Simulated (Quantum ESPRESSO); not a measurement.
# MnFeAs: magnetism against volume, part 2 of 2

How does volume change the magnetic state of MnFeAs?

Quantum ESPRESSO 7.5; PBE; plane waves with GBRV 1.5 PBE potentials, no spin-orbit coupling.

So far, absolute magnetization (μB): step 2 (volume 0.92, ferro ++++) 8.60; step 3 (volume 0.92, antiferro +-+-) 6.96.

## 4. Volume 0.92, no spin polarisation

Input file pw.in:

```
&CONTROL
  calculation = 'scf'
  prefix = 'pwscf'
  outdir = './tmp'
  pseudo_dir = './pseudo'
  disk_io = 'nowf'
  tprnfor = .true.
  tstress = .true.
/
&SYSTEM
  ibrav = 0
  nat = 6
  ntyp = 3
  ecutwfc = 40
  ecutrho = 280
  nbnd = 47
  occupations = 'smearing'
  smearing = 'fd'
  degauss = 0.00367493
/
&ELECTRONS
  conv_thr = 1.2d-08
  electron_maxstep = 150
  mixing_beta = 0.3
/
ATOMIC_SPECIES
Mn     54.9380 mn_pbe_v1.5.uspp.F.UPF
Fe     55.8450 fe_pbe_v1.5.uspp.F.UPF
As     74.9216 as_pbe_v1.uspp.F.UPF
CELL_PARAMETERS bohr
   6.8791751471    0.0000000000    0.0000000000
   0.0000000000    6.8791751471    0.0000000000
   0.0000000000    0.0000000000   11.0178180700
ATOMIC_POSITIONS crystal
Mn      0.0000000000    0.5000000000    0.3293000000
Mn      0.5000000000    0.0000000000    0.6707000000
Fe      0.0000000000    0.0000000000    0.0000000000
Fe      0.5000000000    0.5000000000    0.0000000000
As      0.0000000000    0.5000000000    0.7460000000
As      0.5000000000    0.0000000000    0.2540000000
K_POINTS automatic
8 8 8 0 0 0
```

Command:

```console
OMP_NUM_THREADS=1 mpirun -n 2 pw.x -nk 2 -in pw.in > pw.out
```

Output:

```text
     [... lines left out ...]
Program PWSCF v.7.5 starts
     [... lines left out ...]
     number of atoms/cell      =            6
     [... lines left out ...]
     number of electrons       =        72.00
     number of Kohn-Sham states=           47
     kinetic-energy cutoff     =      40.0000  Ry
     charge density cutoff     =     280.0000  Ry
     scf convergence threshold =      1.2E-08
     [... lines left out ...]
     16 Sym. Ops., with inversion, found ( 8 have fractional translation)
     [... lines left out ...]
     number of k points=    75  Fermi-Dirac smearing, width (Ry)=  0.0037
     [... lines left out ...]
     iteration # 22     ecut=    40.00 Ry     beta= 0.30
     [... lines left out ...]
     the Fermi energy is    15.7257 ev
!    total energy              =   -1003.61958716 Ry
     estimated scf accuracy    <          7.3E-09 Ry
     smearing contrib. (-TS)   =      -0.00527581 Ry
     [... lines left out ...]
     convergence has been achieved in  22 iterations
     [... lines left out ...]
     Total force =     0.079790     Total SCF correction =     0.000086
     [... lines left out ...]
          total   stress  (Ry/bohr**3)                   (kbar)     P=      -61.48
     [... lines left out ...]
```

Wall time 78 s (2 MPI ranks of Intel Xeon 6975P-C (Granite Rapids), shared host); peak memory 0.4 GiB.

This step gave:

- smearing term TS: 0.07178 eV
- pressure: -6.148 GPa
- final state: non-magnetic (no spin polarisation)

## 5. Volume 1.08, ferro ++++

Changes to pw.in since step 4:

```diff
@@ -15,3 +15,3 @@
   ecutrho = 280
-  nbnd = 47
+  nbnd = 53
   occupations = 'smearing'
@@ -19,2 +19,6 @@
   degauss = 0.00367493
+  nspin = 2
+  starting_magnetization(1) = 0.2333
+  starting_magnetization(2) = 0.175
+  starting_magnetization(3) = 0
 /
@@ -30,5 +34,5 @@
 CELL_PARAMETERS bohr
-   6.8791751471    0.0000000000    0.0000000000
-   0.0000000000    6.8791751471    0.0000000000
-   0.0000000000    0.0000000000   11.0178180700
+   7.2568532873    0.0000000000    0.0000000000
+   0.0000000000    7.2568532873    0.0000000000
+   0.0000000000    0.0000000000   11.6227145799
 ATOMIC_POSITIONS crystal
```

Output:

```text
     [... lines left out ...]
Program PWSCF v.7.5 starts
     [... lines left out ...]
     number of atoms/cell      =            6
     [... lines left out ...]
     number of electrons       =        72.00
     number of Kohn-Sham states=           53
     kinetic-energy cutoff     =      40.0000  Ry
     charge density cutoff     =     280.0000  Ry
     scf convergence threshold =      1.2E-08
     [... lines left out ...]
     16 Sym. Ops., with inversion, found ( 8 have fractional translation)
     [... lines left out ...]
     number of k points=    75  Fermi-Dirac smearing, width (Ry)=  0.0037
     [... lines left out ...]
     iteration # 27     ecut=    40.00 Ry     beta= 0.30
     [... lines left out ...]
     Magnetic moment per site  (integrated on atomic sphere of radius R)
     atom   1 (R=0.275)  charge= 13.2616  magn=  3.4154
     atom   2 (R=0.275)  charge= 13.2616  magn=  3.4154
     atom   3 (R=0.266)  charge= 14.4241  magn=  1.7166
     atom   4 (R=0.266)  charge= 14.4241  magn=  1.7166
     atom   5 (R=0.266)  charge=  2.7683  magn= -0.0861
     atom   6 (R=0.266)  charge=  2.7683  magn= -0.0861
     [... lines left out ...]
     the Fermi energy is    13.2334 ev
!    total energy              =   -1003.67043228 Ry
     estimated scf accuracy    <          6.2E-09 Ry
     smearing contrib. (-TS)   =      -0.00520806 Ry
     [... lines left out ...]
     total magnetization       =    10.27 Bohr mag/cell
     absolute magnetization    =    11.04 Bohr mag/cell
     convergence has been achieved in  27 iterations
     [... lines left out ...]
     Total force =     0.015758     Total SCF correction =     0.000029
     [... lines left out ...]
          total   stress  (Ry/bohr**3)                   (kbar)     P=      -96.08
     [... lines left out ...]
```

Run time: 3.7 min. Hardware: 2 MPI ranks; peak memory 0.65 GiB.

Read from the output:

| Property | Result |
| --- | --- |
| smearing term TS | 0.07086 eV |
| pressure | -9.608 GPa |
| magnetization | 10.27 μB |
| absolute magnetization | 11.04 μB |
| final state | ferromagnetic |
| largest moment | 3.415 μB |

## 6. What a mistake does

As a test, an input with a fault in it is run.

Changes to pw.in since step 5:

```diff
@@ -11,3 +11,3 @@
   ibrav = 0
-  nat = 6
+  nat = 7
   ntyp = 3
@@ -26,3 +26,3 @@
   conv_thr = 1.2d-08
-  electron_maxstep = 150
+  electron_maxstep = 60
   mixing_beta = 0.3
@@ -33,6 +33,6 @@
 As     74.9216 as_pbe_v1.uspp.F.UPF
-CELL_PARAMETERS bohr
-   7.2568532873    0.0000000000    0.0000000000
-   0.0000000000    7.2568532873    0.0000000000
-   0.0000000000    0.0000000000   11.6227145799
+CELL_PARAMETERS angstrom
+   3.7429000000    0.0000000000    0.0000000000
+   0.0000000000    3.7429000000    0.0000000000
+   0.0000000000    0.0000000000    5.9947000000
 ATOMIC_POSITIONS crystal
```

Output:

```text
     [... lines left out ...]
Program PWSCF v.7.5 starts
     Error in routine read_cards (7):
     wrong number of columns in ATOMIC_POSITIONS
 %%%%%%%%%%%%%%%%%%%%%%%%%%%%%%%%%%%%%%%%%%%%%%%%%%%%%%%%%%%%%%%%%%%%%%%%%%%%%%
     stopping ...
```

Wall time 0.65 s (2 MPI ranks); peak memory 0.05 GiB.

The program refused the input before any cycle.

The program's message: “read_cards (7): wrong number of columns in ATOMIC_POSITIONS”

The fault put into the input: a wrong number of atoms.

## 7. The series

The runs not shown differ from these in the moved quantity alone.

States, by row:

```tsv
volume	ferro ++++	antiferro +-+-	no spin polarisation
0.92	ferromagnetic	antiferromagnetic	non-magnetic
0.96	ferromagnetic	-	non-magnetic
1	ferromagnetic	antiferromagnetic	non-magnetic
1.04	ferromagnetic	antiferromagnetic	non-magnetic
1.08	ferromagnetic	antiferromagnetic	non-magnetic
```

The largest site moment by volume:

```tsv
volume (factor)	ferro ++++ (μB)	antiferro +-+- (μB)
0.9200	2.99	2.97
0.9600	3.11	-
1.0000	3.22	3.31
1.0400	3.33	3.44
1.0800	3.42	3.54
```

Table of energy less that of the parallel start by volume; values in meV a seeded atom:

```tsv
volume (factor)	antiferro +-+-	no spin polarisation
0.9200	-7.79	266
0.9600	-	340
1.0000	-4.64	411
1.0400	-16.1	480
1.0800	-44.5	538
```

Table of energy over the lowest by volume; values in meV an atom:

```tsv
volume (factor)	ferro ++++	antiferro +-+-	no spin polarisation
0.9200	15.8	10.6	193
0.9600	0	-	227
1.0000	7.31	4.22	282
1.0400	32.6	21.9	353
1.0800	77.8	48.2	437
```

## 8. Outcome

- moment, parallel start: 2.99 to 3.42 μB
- states met from these starts: antiferromagnetic and ferromagnetic

The moment of the parallel start goes from 2.99 μB at 0.92 to 3.42 μB at 1.08. The net moment of the cell goes from 8.00 to 10.3 μB. The radius of the spheres follows the nearest distance, so part of the change of the site moments is the spheres'. Some or all runs of the second start lost their moments or typed signs, and their energies are those of the state reached. The largest moment of the start antiferro +-+- lies between 2.97 and 3.54 μB. Dashes mark runs that did not finish or were not started for lack of time. The start antiferro +-+- lies under the parallel one at every finished point, by 4.64 to 44.5 meV a seeded atom.

[Logs and program files are shortened in this print: banners, set-up blocks, solver, clock and traceback lines can be left out without a mark of their own.]

[Logs are printed without paths, hosts, clocks, repeated set-up lines and the standing remarks that a program may print on its own settings, such as how far it seeks lower states.]

[Hosts, paths, dates, database ids (printed as entryN), source tags and the programs' standing remarks are cut or masked in the printed files.]

[Where a cell is said to come from a database of computed structures, the database is the Materials Project.]
